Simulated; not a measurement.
# Charge state 0 of V_F (site 1) in YF3 (Pnma)

Wanted: the geometry of V_F (site 1) at charge 0 in YF3 (Pnma), and the states that it brings. We take a cell of 64 host atoms with 1 F taken out.

Method: plane-wave PAW DFT, PBEsol; relaxation and single points of a defect supercell.

## Step 1: Starting point

The cell holds 63 atoms: 16 Y and 47 F. Cell: a = 9.320 Å, b = 9.320 Å, c = 8.738 Å, α = 90.0°, β = 90.0°, γ = 85.6°. It derives from YF3 (space group Pnma). Nearest the centre at fractional (0.363, 0.387, 0.545): Y37 at 2.28 Å, Y1 at 2.29 Å, Y5 at 2.50 Å, F15 at 2.57 Å, F31 at 2.57 Å, F57 at 2.76 Å, F41 at 2.76 Å, F28 at 2.76 Å.

Coordinates:

```xyz
63
Lattice="6.3310 6.8394 0.0000 -6.3310 6.8394 0.0000 0.0000 0.0000 8.7381" Properties=species:S:1:pos:R:3 pbc="T T T"
Y    -2.3368    5.1295    4.1010
Y     3.9943    5.1295    4.1010
Y    -0.8287    1.7098    1.9165
Y    -0.8287    8.5492    1.9165
Y     0.8287    5.1295    2.4525
Y     0.8287   11.9689    2.4525
Y    -3.9943    8.5492    0.2680
Y     2.3368    8.5492    0.2680
F     1.0450    2.9878    1.6515
F     1.0450    9.8272    1.6515
F     2.1205    3.8515    3.8360
F     2.1205   10.6909    3.8360
F    -2.1205    7.2712    0.5330
F     4.2105    7.2712    0.5330
F    -1.0450    6.4075    2.7175
F     5.2860    6.4075    2.7175
F    -3.0192    8.5492    2.5753
F     3.3118    8.5492    2.5753
F    -0.1463    5.1295    0.3908
F    -0.1463   11.9689    0.3908
F     0.1463    1.7098    3.9782
F     0.1463    8.5492    3.9782
F    -3.3118    5.1295    1.7937
F     3.0192    5.1295    1.7937
F    -5.2860    7.2712    1.6515
F     1.0450    7.2712    1.6515
F    -4.2105    6.4075    3.8360
F     2.1205    6.4075    3.8360
F    -2.1205    2.9878    0.5330
F    -2.1205    9.8272    0.5330
F    -1.0450    3.8515    2.7175
F    -1.0450   10.6909    2.7175
Y    -2.3368    5.1295    8.4700
Y     3.9943    5.1295    8.4700
Y    -0.8287    1.7098    6.2855
Y    -0.8287    8.5492    6.2855
Y     0.8287    5.1295    6.8216
Y     0.8287   11.9689    6.8216
Y    -3.9943    8.5492    4.6370
Y     2.3368    8.5492    4.6370
F     1.0450    2.9878    6.0206
F     1.0450    9.8272    6.0206
F     2.1205    3.8515    8.2051
F     2.1205   10.6909    8.2051
F    -2.1205    7.2712    4.9020
F     4.2105    7.2712    4.9020
F    -1.0450    6.4075    7.0865
F     5.2860    6.4075    7.0865
F    -3.0192    8.5492    6.9444
F     3.3118    8.5492    6.9444
F    -0.1463   11.9689    4.7598
F     0.1463    1.7098    8.3472
F     0.1463    8.5492    8.3472
F    -3.3118    5.1295    6.1627
F     3.0192    5.1295    6.1627
F    -5.2860    7.2712    6.0206
F     1.0450    7.2712    6.0206
F    -4.2105    6.4075    8.2051
F     2.1205    6.4075    8.2051
F    -2.1205    2.9878    4.9020
F    -2.1205    9.8272    4.9020
F    -1.0450    3.8515    7.0865
F    -1.0450   10.6909    7.0865
```

The host's dielectric constants go in as inputs: (2.82, 2.74, 2.68) for the electrons alone, (10.04, 9.91, 15.72) with the ions, from a response run on this crystal (DFPT, PBEsol) at that run's own cell.

The cell's shortest repeat is 8.7 Å.

Spin is on, and the cell's moment is fixed at 1 μB.

## Step 2: Relaxing the atoms, PBEsol

Random displacements of about 0.05 Å break the site symmetry at the start, so that the relaxation can reach a distorted minimum if there is one. Forces are taken at one point at (¼, ¼, ¼). The electron count is odd, so at least one spin is unpaired; this run locks the moment at 1 μB.

q0_M1.relax/input.yaml

```yaml
crystal:
  lattice:
    - [6.33103595, 6.83936158, 0.0]
    - [-6.33103595, 6.83936158, 0.0]
    - [0.0, 0.0, 4.36903083]
  atoms:
    - { symbol: "Y", position: [0.19045052, 0.55954948, 0.93865484] }
    - { symbol: "Y", position: [0.69045052, 0.05954948, 0.93865484] }
    - { symbol: "Y", position: [0.05954948, 0.19045052, 0.43865484] }
    - { symbol: "Y", position: [0.55954948, 0.69045052, 0.43865484] }
    - { symbol: "Y", position: [0.44045052, 0.30954948, 0.56134516] }
    - { symbol: "Y", position: [0.94045052, 0.80954948, 0.56134516] }
    - { symbol: "Y", position: [0.30954948, 0.94045052, 0.06134516] }
    - { symbol: "Y", position: [0.80954948, 0.44045052, 0.06134516] }
    - { symbol: F, position: [0.30095837, 0.13589913, 0.3780092] }
    - { symbol: F, position: [0.80095837, 0.63589913, 0.3780092] }
    - { symbol: F, position: [0.44904163, 0.11410087, 0.8780092] }
    - { symbol: F, position: [0.94904163, 0.61410087, 0.8780092] }
    - { symbol: F, position: [0.36410087, 0.69904163, 0.1219908] }
    - { symbol: F, position: [0.86410087, 0.19904163, 0.1219908] }
    - { symbol: F, position: [0.38589913, 0.55095837, 0.6219908] }
    - { symbol: F, position: [0.88589913, 0.05095837, 0.6219908] }
    - { symbol: F, position: [0.38655222, 0.86344778, 0.58945129] }
    - { symbol: F, position: [0.88655222, 0.36344778, 0.58945129] }
    - { symbol: F, position: [0.36344778, 0.38655222, 0.08945129] }
    - { symbol: F, position: [0.86344778, 0.88655222, 0.08945129] }
    - { symbol: F, position: [0.13655222, 0.11344778, 0.91054871] }
    - { symbol: F, position: [0.63655222, 0.61344778, 0.91054871] }
    - { symbol: F, position: [0.11344778, 0.63655222, 0.41054871] }
    - { symbol: F, position: [0.61344778, 0.13655222, 0.41054871] }
    - { symbol: F, position: [0.11410087, 0.94904163, 0.3780092] }
    - { symbol: F, position: [0.61410087, 0.44904163, 0.3780092] }
    - { symbol: F, position: [0.13589913, 0.80095837, 0.8780092] }
    - { symbol: F, position: [0.63589913, 0.30095837, 0.8780092] }
    - { symbol: F, position: [0.05095837, 0.38589913, 0.1219908] }
    - { symbol: F, position: [0.55095837, 0.88589913, 0.1219908] }
    - { symbol: F, position: [0.19904163, 0.36410087, 0.6219908] }
    - { symbol: F, position: [0.69904163, 0.86410087, 0.6219908] }
  supercell: [1, 1, 2]
  defects: [{ vacancy: 50 }]
basis:
  ecutwfc: 420
  xc_grid: 2
hamiltonian:
  xc: pbesol
kpoints:
  mp_grid: { grid: [1, 1, 1], shift: [0.25, 0.25, 0.25] }
magnetization:
  spin_polarized: true
  initial_magnetization: 1
  spin_locking: { lock_magnetization: hard }
scf:
  occupations: { method: fixed }
  max_iter: 80
output:
  forces: true
  charged_corrections: { epsilon: [2.82, 2.74, 2.68], static_epsilon: [10.04, 9.91, 15.72] }
relax:
  f_tol: 0.02
  max_steps: 80
  random_displacement: { amplitude: 0.05, seed: 1648 }
checkpoint:
  write: "../q0_M1.relax.run"
  compress: false
  write_wavefunctions: true
  write_every: 100000
```

Run with:

```sh
dft run input.yaml --threads 4 --pin off --max-ram 7536MiB --backend cpu --events-out ev --progress --plain --runs-dir out
```

Numbers of over 12 decimals in the logs are rounded to 6 here.

What it wrote:

```text
[... repeated set-up lines and file paths are left out, and long positions are rounded to six places ...]
Engine: dft, aarch64-unknown-linux-gnu
Pseudopotentials: kind: paw
Pseudopotential: Y, paw, valence charge 11, recommended cutoff 420 eV (normal), Y.paw
Pseudopotential: F, paw, valence charge 7, recommended cutoff 420 eV (normal), F.paw
Functional definition: PBEsol
  exchange = pbesol_x
  correlation = pbesol_c
Crystal: 63 atoms, lattice volume = 756.720 Å³
Basis set: ecut = 420 eV, 14795 PW (Γ), exchange–correlation on 128×128×120 points (8 copies of the dense FFT grid, shifted against one another)
Bands: 316, of which v1, the nominal top of the filled ones, is band 253 counted from 1 (252 counted from 0)
Symmetry: 1 space group operations
k-points: 1
Non-local potential: Y, projectors of the file, l = 0: 3, l = 1: 2, l = 2: 2, l = 3: 1
Non-local potential: F, projectors of the file, l = 0: 2, l = 1: 2, l = 2: 1
PAW form: soft (Blöchl's): semilocal exchange-correlation on the pseudo side does not see the compensation charge
PAW frozen core: Y, regenerated for the run's functional, and the local potential with it (the file was generated under x = pbe(κ = 0.804, μ = 0.219515), c = pbe(β = 0.066725))
PAW frozen core: F, regenerated for the run's functional, and the local potential with it (the file was generated under x = pbe(κ = 0.804, μ = 0.219515), c = pbe(β = 0.066725))
PAW one-centre angular grid: Y, 590 points (default); XC on 64 Gauss nodes
PAW one-centre angular grid: F, 110 points (default); XC on 64 Gauss nodes
Initial density: superposition of atomic densities (chi_scale 0.1, normalization cell, long waves kept (reshape's long-wave potential 0.26 eV rms))
Starting moments: Σ|m| = 1 μB on 63 of 63 sites
Initial wavefunctions: pseudopotential atomic-orbital guess
Functional: x = pbesol(κ = 0.804, μ = 0.123457), c = pbesol(β = 0.046)
SCF iter   1: F=—  HF=-98493.294166 eV  |F-HF|=—  |Δ(HF+E_count)|=         —  Δρ=5.50e-2 (↑5.50e-2 ↓5.34e-2)  dr2=8.33e1  dr2_m=7.40e-2  M=1.000 μB ∫|m|=1.068 μB  β_m=0.30  ethr=3.10e-3  ⟨swp⟩=5.0  Hψ=1811  notcnv=0  defer=122
preconditioner: auto → Resta (q_TF=auto, 2.550 Å⁻¹)  ε∞=4.3  [insulator: Δε(μ)=1.555 eV  Ē_g=16.085 eV  n_scr=218 (ndim 8)  ℏωp=29.4 eV  f_vac=0.000  ε∞_Penn≈4.3]
spin=Collinear: Resta preconditioning applied to the charge; magnetization (m = ρ↑ − ρ↓) channel mixes plain (no charge-response kernel on spin).
SCF iter   2: F=—  HF=-98475.527486 eV  |F-HF|=—  |Δ(HF+E_count)|=    1.78e1  Δρ=2.24e-2 (↑2.24e-2 ↓2.17e-2)  dr2=2.01e1  dr2_m=4.25e-2  M=1.000 μB ∫|m|=1.056 μB  β_m=0.40  ethr=3.10e-3  ⟨swp⟩=3.0  Hψ=1021  notcnv=0  defer=123
SCF iter   3: F=—  HF=-98470.458783 eV  |F-HF|=—  |Δ(HF+E_count)|=    5.07e0  Δρ=9.12e-3 (↑8.98e-3 ↓9.12e-3)  dr2=4.26e0  dr2_m=1.07e-2  M=1.000 μB ∫|m|=1.060 μB  β_m=0.62  ethr=3.10e-3  ⟨swp⟩=3.5  Hψ=992  notcnv=0  defer=122
SCF iter   4: F=—  HF=-98469.301768 eV  |F-HF|=—  |Δ(HF+E_count)|=    1.16e0  Δρ=2.98e-3 (↑2.90e-3 ↓2.98e-3)  dr2=2.14e-1  dr2_m=2.82e-4  M=1.000 μB ∫|m|=1.026 μB  β_m=0.81  ethr=8.43e-4  ⟨swp⟩=4.0  Hψ=1203  notcnv=0  defer=122
SCF iter   5: F=—  HF=-98469.351630 eV  |F-HF|=—  |Δ(HF+E_count)|=   4.99e-2  Δρ=2.10e-3 (↑2.10e-3 ↓2.08e-3)  dr2=8.35e-2  dr2_m=1.54e-5  M=1.000 μB ∫|m|=1.019 μB  β_m=0.69  ethr=4.23e-5  ⟨swp⟩=3.5  Hψ=1047  notcnv=0  defer=123
SCF iter   6: F=—  HF=-98469.340848 eV  |F-HF|=—  |Δ(HF+E_count)|=   1.08e-2  Δρ=3.85e-4 (↑3.68e-4 ↓3.85e-4)  dr2=4.09e-3  dr2_m=1.58e-5  M=1.000 μB ∫|m|=1.018 μB  β_m=0.84  ethr=1.65e-5  ⟨swp⟩=3.5  Hψ=995  notcnv=0  defer=123
SCF iter   7: F=—  HF=-98469.343864 eV  |F-HF|=—  |Δ(HF+E_count)|=   3.02e-3  Δρ=1.03e-4 (↑1.02e-4 ↓1.03e-4)  dr2=2.65e-4  dr2_m=1.92e-6  M=1.000 μB ∫|m|=1.018 μB  β_m=0.92  ethr=8.09e-7  ⟨swp⟩=3.5  Hψ=976  notcnv=0  defer=123
SCF iter   8: F=—  HF=-98469.344191 eV  |F-HF|=—  |Δ(HF+E_count)|=   3.27e-4  Δρ=7.34e-5 (↑7.33e-5 ↓7.34e-5)  dr2=9.32e-5  dr2_m=2.71e-8  M=1.000 μB ∫|m|=1.018 μB  β_m=0.77  ethr=5.24e-8  ⟨swp⟩=2.5  Hψ=989  notcnv=0  defer=123
SCF iter   9: F=-98469.344180 eV  HF=-98469.344177 eV  |F-HF|=2.91e-6  |Δ(HF+E_count)|=   1.40e-5  Δρ=1.74e-5 (↑1.74e-5 ↓1.73e-5)  dr2=7.31e-6  dr2_m=2.67e-8  M=1.000 μB ∫|m|=1.018 μB  ethr=1.98e-9  ⟨swp⟩=2.0  Hψ=2132  notcnv=0
SCF 1 converged in 9 iterations: F = -98469.344180 eV  dr2 = 7.31e-6
  greatest PAW one-centre occupation: 0.993 electrons in one spin orbital (limit 2), on the Y atom at site 33 (counted from 0), in its partial waves of l = 0
relax step   1: F+E_penalty+E_count = -98469.34417998 eV  Δ(F+E_penalty+E_count) = +0.000e0 eV  max|allowed force component| = 1.027e0 eV/Å  Δτ_max = 0.0000 Å  (9 SCF iters, dr2 threshold 1.00e-5 eV, accepted)
[... the SCF cycles and remarks between the steps are left out from here to the last step ...]
relax step   2: F+E_penalty+E_count = -98469.82436784 eV  Δ(F+E_penalty+E_count) = -4.802e-1 eV  max|allowed force component| = 5.005e-1 eV/Å  Δτ_max = 0.1197 Å  (6 SCF iters, dr2 threshold 6.59e-5 eV, accepted)
relax step   3: F+E_penalty+E_count = -98470.05157273 eV  Δ(F+E_penalty+E_count) = -2.272e-1 eV  max|allowed force component| = 3.222e-2 eV/Å  Δτ_max = 0.0577 Å  (5 SCF iters, dr2 threshold 1.57e-5 eV, accepted)
SCF iter   1: F=—  HF=-98470.051997 eV  |F-HF|=—  |Δ(HF+E_count)|=         —  Δρ=3.01e-4 (↑3.01e-4 ↓2.87e-4)  dr2=1.29e-3  dr2_m=3.46e-6  M=1.000 μB ∫|m|=1.018 μB  β_m=0.30  ethr=2.95e-6  ⟨swp⟩=5.0  Hψ=1169  notcnv=0  defer=123
SCF iter   2: F=—  HF=-98470.051809 eV  |F-HF|=—  |Δ(HF+E_count)|=   1.88e-4  Δρ=2.03e-4 (↑2.03e-4 ↓1.94e-4)  dr2=5.94e-4  dr2_m=1.75e-6  M=1.000 μB ∫|m|=1.018 μB  β_m=0.60  ethr=2.55e-7  ⟨swp⟩=1.0  Hψ=676  notcnv=0  defer=123
SCF iter   3: F=—  HF=-98470.051675 eV  |F-HF|=—  |Δ(HF+E_count)|=   1.34e-4  Δρ=2.69e-5 (↑2.69e-5 ↓2.68e-5)  dr2=1.34e-5  dr2_m=2.65e-8  M=1.000 μB ∫|m|=1.018 μB  β_m=0.66  ethr=1.18e-7  ⟨swp⟩=2.5  Hψ=973  notcnv=0  defer=115
SCF iter   4: F=—  HF=-98470.053031 eV  |F-HF|=—  |Δ(HF+E_count)|=   1.36e-3  Δρ=1.16e-5 (↑1.16e-5 ↓1.16e-5)  dr2=2.68e-6  dr2_m=4.22e-9  M=1.000 μB ∫|m|=1.018 μB  β_m=0.68  ethr=2.65e-9  ⟨swp⟩=2.0  Hψ=800  notcnv=0  defer=115
SCF iter   5: F=—  HF=-98470.053031 eV  |F-HF|=—  |Δ(HF+E_count)|=   6.91e-8  Δρ=2.52e-6 (↑2.52e-6 ↓2.45e-6)  dr2=1.27e-7  dr2_m=6.63e-10  M=1.000 μB ∫|m|=1.018 μB  β_m=0.84  ethr=5.31e-10  ⟨swp⟩=2.0  Hψ=800  notcnv=0  defer=115
SCF iter   6: F=-98470.053031 eV  HF=-98470.053031 eV  |F-HF|=1.31e-10  |Δ(HF+E_count)|=   6.31e-8  Δρ=8.90e-7 (↑8.80e-7 ↓8.90e-7)  dr2=1.43e-8  dr2_m=2.04e-11  M=1.000 μB ∫|m|=1.018 μB  ethr=1.98e-11  ⟨swp⟩=3.5  Hψ=1619  notcnv=0
SCF 4 converged in 6 iterations: F = -98470.053031 eV  dr2 = 1.43e-8
relax step   4: F+E_penalty+E_count = -98470.05303110 eV  Δ(F+E_penalty+E_count) = -1.458e-3 eV  max|allowed force component| = 1.196e-2 eV/Å  Δτ_max = 0.0093 Å  (6 SCF iters, accepted)
NSCF: frozen V_eff on 1 k-points
the band table was solved once a step of the walk had ended and its energy, with any forces and stress, was formed, with the checks that follow a solve (2655 applications of the Hamiltonian). They found nothing against the state; [...]
SCF converged after 6 iterations
Stability checked in part: among states of this total moment the steps that led to this state did not find it unstable. No probe was made; neither looks for a lower state of another moment (fixed_total_moment; see scf.lower_state_search)
Magnetization: 1.0000 μB (253.0000 up, 252.0000 down)
Absolute magnetization: 1.0190 μB (∫|ρ↑−ρ↓|, with the PAW one-centre terms)
Spin contamination: 0.0008 ħ² per cell (⟨S²⟩ above its minimum at these occupations)
Per-site moments (μB) at R_I (Å): [(0.059466, 0.937812), (0.000215073, 0.941755), (0.000458669, 0.939219), [... 60 left out ...]
Free energy (F): -98470.053031 eV
Harris-Foulkes:  -98470.053031 eV  (|F-HF|=1.31e-10)
Internal energy: -98470.053031 eV  (E = F + TS)
E sigma→0 (E₀):  -98470.053031 eV
Fermi energy:    11.033472 (↑ 11.033472, ↓ 5.386835) eV
--- Per-component energies (eV) ---
  E_band       = -2590.904051
  E_kinetic    = 14595.200876
  E_local      = -32813.667020  (includes V_loc(G=0)·N_el)
  E_nonlocal   = 4282.665039
  E_hartree    = 11646.171276
  E_xc         = -6473.137414
  E_vxc        = -7977.543630  (∫ρ·V_xc dr)
  E_paw        = -53479.584793  (= ΣΔE_a)
  E_vpaw       = -3969.998619  (= ΣTr[D̂ρ^β])
  E_aug_tail   = 0.096246  (compensation charges beyond the density's cutoff)
  E_ewald      = -36232.172410
  E_core_change = 4.375168  (= ΣΔE_core)
  E_smearing   = -0.000000  (= −TS)
  E_closure    = -0.000000  (closes the sum)
  Σ components = -98470.053031   (vs F -98470.053031, Δ=0.00e0)
--- Forces (eV/Å), atoms counted from 1 ---
  atom   1  Y      0.01195755     0.00217670     0.00483895
  atom   2  Y     -0.00348353    -0.00217998     0.00554182
  [... 2 atoms left out ...]
  atom   5  Y     -0.00312752    -0.00106890     0.00744251
  [... 5 atoms left out ...]
  atom  11  F      0.00262639     0.00116635    -0.00372033
  [... 3 atoms left out ...]
  atom  15  F      0.00003785     0.00040185    -0.00442905
  [... 12 atoms left out ...]
  atom  28  F      0.00080365    -0.00113092    -0.00214500
  [... 2 atoms left out ...]
  atom  31  F     -0.00023920    -0.00111592    -0.00440658
  [... 5 atoms left out ...]
  atom  37  Y     -0.00720433     0.00109220    -0.00720995
  [... 3 atoms left out ...]
  atom  41  F      0.00004627    -0.00252962     0.00104078
  [... 5 atoms left out ...]
  atom  47  F     -0.00375270     0.00136191     0.00139651
  [... 9 atoms left out ...]
  atom  57  F      0.00009632     0.00200363    -0.00095270
  [... 6 atoms left out ...]
  max |Σ_I F_I| component: 2.35e-5 eV/Å
--- Band table (eV) ---
  k-point 0 ↑: bands = ["-33.0851", "-33.0724", "-33.0695", "-33.0637", [... 308 left out ...] "15.4383", "15.4668", "15.5095", "15.5223"]
  k-point 0 ↓: bands = ["-33.0845", "-33.0718", "-33.0690", "-33.0633", [... 308 left out ...] "15.4589", "15.4798", "15.5261", "15.5398"]
--- Relaxed structure (4 steps of the walk, 4 accepted, 0 SCFs on fresh bases) ---
  F+E_penalty+E_count = -98470.05303110 eV   max|allowed force component| = 1.196e-2 eV/Å
  atoms:
    - { symbol: Y, position: [0.190143, 0.561377, 0.467258] }
    - { symbol: Y, position: [0.691294, 0.060294, 0.469220] }
    [... 2 atoms left out ...]
    - { symbol: Y, position: [0.443557, 0.308031, 0.275774] }
    [... 5 atoms left out ...]
    - { symbol: F, position: [0.449929, 0.114853, 0.437688] }
    [... 3 atoms left out ...]
    - { symbol: F, position: [0.388639, 0.548510, 0.315161] }
    [... 12 atoms left out ...]
    - { symbol: F, position: [0.636766, 0.301625, 0.437663] }
    [... 2 atoms left out ...]
    - { symbol: F, position: [0.203040, 0.362995, 0.314997] }
    [... 5 atoms left out ...]
    - { symbol: Y, position: [0.441644, 0.309883, 0.783794] }
    [... 3 atoms left out ...]
    - { symbol: F, position: [0.303239, 0.138696, 0.686978] }
    [... 5 atoms left out ...]
    - { symbol: F, position: [0.386562, 0.551611, 0.809810] }
    [... 9 atoms left out ...]
    - { symbol: F, position: [0.612868, 0.448331, 0.687015] }
    [... 6 atoms left out ...]
```

Elapsed: 83 s, on 4 threads of Arm Neoverse V2, shared host; peak memory 2.7 GiB.

Step by step:

```csv
step,energy less that of the first step (eV),largest force component (eV/Å)
1,0.0000,1.0270
2,-0.4802,0.5005
3,-0.7074,0.0322
4,-0.7089,0.0120
```

The atoms that moved most (Å, from the sites as typed, ahead of the random displacement, the mean shift of all atoms taken out):

```csv
atom,dx,dy,dz,length
F15,0.028,-0.009,0.040,0.050
F31,0.028,0.009,0.039,0.049
Y5,0.025,0.000,-0.039,0.046
F24,0.034,0.000,0.004,0.034
Y37,0.001,0.000,0.031,0.031
F41,-0.008,0.024,-0.014,0.029
F57,-0.008,-0.024,-0.013,0.029
Y1,-0.018,0.000,-0.014,0.023
```

The largest force component ends at 0.0120 eV/Å, within the tolerance of 0.02 eV/Å. The energy fell by 0.71 eV, counted from the randomly displaced start.

The atoms nearest to the centre after the run:

```csv
atom,distance (Å)
Y1,2.306
Y37,2.308
F31,2.523
F15,2.532
Y5,2.556
F41,2.720
F57,2.736
F11,2.761
F28,2.771
F62,2.788
F47,2.798
```

(Continued in part 2 of 2.)

[Logs are printed without paths, hosts, clocks, repeated set-up lines and the standing remarks that a program may print on its own settings, such as how far it seeks lower states.]

[Hosts, paths, dates, database ids (printed as entryN), source tags and the programs' standing remarks are cut or masked in the printed files.]

[A defect's name tells the site on which it was built; relaxed atoms can leave that site.]

[For some hosts the program warned that the k-mesh of the response run may be too coarse for force constants and the static dielectric constant; such warnings are not shown here.]
